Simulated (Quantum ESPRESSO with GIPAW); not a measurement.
## 67Zn and 77Se NMR of ZnSe (Stilleite), calculated

Aim: the magnetic shielding of every site in ZnSe (Stilleite).

**The experiment.** The 67Zn shift is 274 ppm against aqueous Zn2+, in “Local structures of polar wurtzites Zn1-xMgxO studied by Raman and 67Zn/25Mg NMR spectroscopies and by total neutron scattering” (2008; arXiv:0808.0492), quoting earlier work.

Main program and level: Quantum ESPRESSO with GIPAW 8.0dev (patched build); DFT, PBEsol, plane-wave PAW (pslibrary 1.0.0 recipes), scalar-relativistic, GIPAW; a patched development version of the program.

Report form: the programs' logs are mostly left out.

## 1. Starting point

The structure is cubic, space group F-43m (No. 216). Conventional cell: a = 5.668 Å, b = 5.668 Å, c = 5.668 Å, α = 90.00°, β = 90.00°, γ = 90.00°. Se has 4 Zn at 2.45 Å nearest. Nearest to Zn lie 4 Se at 2.45 Å. Farther neighbours and most contacts between anions are not listed.

The cell is an entry of the Crystallography Open Database.

## 2. Self-consistent run

GIPAW is a response on top of the ground state, so the wavefunctions come first. Their errors pass straight into the induced current, hence the tight threshold. No empty states are asked for: the response is solved without them. The mesh has a spacing of 0.18 Å⁻¹ at most. The PAW files were made with ld1.x from the pslibrary 1.0.0 recipes, with GIPAW reconstruction switched on.

Input file scf.in:

```
&control
  calculation = 'scf'
  prefix = 'x'
  outdir = './tmp/'
  pseudo_dir = './'
/
&system
  ibrav = 0
  nat = 2
  ntyp = 2
  ecutwfc = 65
  ecutrho = 390
  nbnd = 14
/
&electrons
  conv_thr = 1.0d-10
  mixing_beta = 0.7
  electron_maxstep = 100
/
ATOMIC_SPECIES
  Se 78.971 Se.pbesol-dn-kjpaw_psl.1.0.0-gipaw.UPF
  Zn 65.380 Zn.pbesol-dn-kjpaw_psl.1.0.0-gipaw.UPF
CELL_PARAMETERS angstrom
  0.00000000 2.83380000 2.83380000
  2.83380000 0.00000000 2.83380000
  2.83380000 2.83380000 0.00000000
ATOMIC_POSITIONS crystal
  Se 0.25000000 0.25000000 0.25000000
  Zn 0.00000000 0.00000000 0.00000000
K_POINTS automatic
  11 11 11 0 0 0
```

Launch:

```
> mpirun -np 4 pw.x -nk 4 -in scf.in > scf.out
```

Wall time 20 s (4 MPI ranks of Arm Neoverse V1, shared host); peak memory 0.46 GiB; 78 s of CPU time.

It converged in 14 cycles to an estimated accuracy of 1e-11 Ry, on 56 irreducible k-points.

## 3. Magnetic response

The job finds the current that a weak uniform field induces (applied as a long wave, q_gipaw) and the field that this current makes at each nucleus. On atoms with p or d valence electrons much of the paramagnetic part arises close to the nucleus, where the PAW partial waves rebuild the true states. pawproj makes the reconstruction use the PAW data sets' own projectors.

Input file nmr.in:

```
&inputgipaw
  job = 'nmr'
  prefix = 'x'
  tmp_dir = './tmp/'
  restart_mode = 'from_scratch'
  verbosity = 'low'
  q_gipaw = 0.01
  spline_ps = .true.
  conv_threshold = 1.0d-11
  use_nmr_macroscopic_shape = .false.
  pawproj(1) = .true.
  pawproj(2) = .true.
/
```

Launch:

```
> mpirun -np 4 gipaw.x -in nmr.in > nmr.out
```

The job ended after 4.5 min (4 MPI ranks; peak memory 0.31 GiB; 18 min of CPU time).

The f-sum rule is met to 0.0082 of 14.4 (0.06 %). Converged shieldings require that this miss be small, but a small miss does not prove them.

From the symmetric part of each tensor, with principal values σ11 ≤ σ22 ≤ σ33: σ_iso is their mean, the span is σ33 − σ11 and the skew 3(σ_iso − σ22)/span. (gipaw.x prints an anisotropy in another convention.)

| site | atom no. | atoms in cell | σ_iso (ppm) | span (ppm) | skew |
| --- | --- | --- | --- | --- | --- |
| Se | 1 | 1 | 1642.2 | 0.0 | - |
| Zn | 2 | 1 | 1283 | 0 | - |

The macroscopic shape term is switched off. For a spherical sample the valence susceptibility of this run would add about 16 ppm to every site, a rough estimate, since the susceptibility converges slowly and lacks part of the PAW terms. Differences within the crystal don't depend on it, but shieldings of different compounds can't be compared to better than about that much without it.

Se and Zn sit on cubic site symmetry, where the tensor must be isotropic.

How the isotropic values are made up (ppm). The core part is that of the free atom's core; bare is the current of the smooth valence states; the last two are what the PAW spheres add to the diamagnetic and the paramagnetic current:

| site | core | bare | reconstruction, dia | reconstruction, para |
| --- | --- | --- | --- | --- |
| Se | 2629.7 | 63.9 | 317.7 | -1369.2 |
| Zn | 2274.6 | 32.9 | 212.8 | -1237.0 |

## 4. NMR parameters by site

Covalently bonded atoms count as neighbours within 1.18 times the sum of their radii. Otherwise a cation's neighbours lie within 1.2 times its shortest bond (1.3 for large cations, each anion's radius taken off where they differ), and an anion's are the cations that count it.

| site | atom no. | atoms in cell | surroundings | bonds (Å) | σ_iso (ppm) |
| --- | --- | --- | --- | --- | --- |
| Se | 1 | 1 | bound to Zn4 | 2.454 | 1642.2 |
| Zn | 2 | 1 | ZnSe4 | 2.454 | 1283 |

## 5. Against experiment

Without a fitted line the measured shift still tests the calculation: for an exact theory σ + δ is one number for all compounds of a nucleus, up to the shape term, which is left out of σ and differs by some ppm between compounds.

| nucleus, site | σ_iso (ppm) | measured δ (ppm) | σ + δ (ppm) | σ + δ of other compounds, same level |
| --- | --- | --- | --- | --- |
| 67Zn, Zn | 1283 | 274 | 1557 | ZnS 1594 |

## 6. What came out

```yaml
67zn_shielding_without_shape_term: 1283 ppm
77se_shielding_without_shape_term: 1642.2 ppm
```

**Reading.** 67Zn has one site (ZnSe4), with isotropic shielding 1283 ppm (shape term left out). A shift needs a reference, δ = σ_ref − σ, fixed on measured compounds; for 67Zn of this kind at this level too few were at hand, or they scattered too widely about a line, so none is given. For 67Zn, σ + δ is 1557 ppm here and 1594 ppm in ZnS: with that reference and slope one the shift would be off by +37 ppm. No sound run at another cutoff or mesh is at hand, so convergence rests on the f-sum rule and on experience with these files. This build of gipaw.x prints that it is not audited and that its numbers are no references by themselves. It also reports spline_ps as false although the input sets it; why was not traced.

[Logs are printed without paths, hosts, clocks, repeated set-up lines and the standing remarks that a program may print on its own settings, such as how far it seeks lower states.]

[Hosts, paths, dates, database ids (printed as entryN), source tags and the programs' standing remarks are cut or masked in the printed files.]

[Where no reference line passes its bar on scatter, no shift is given, so a measured shift of this compound may stand uncompared.]
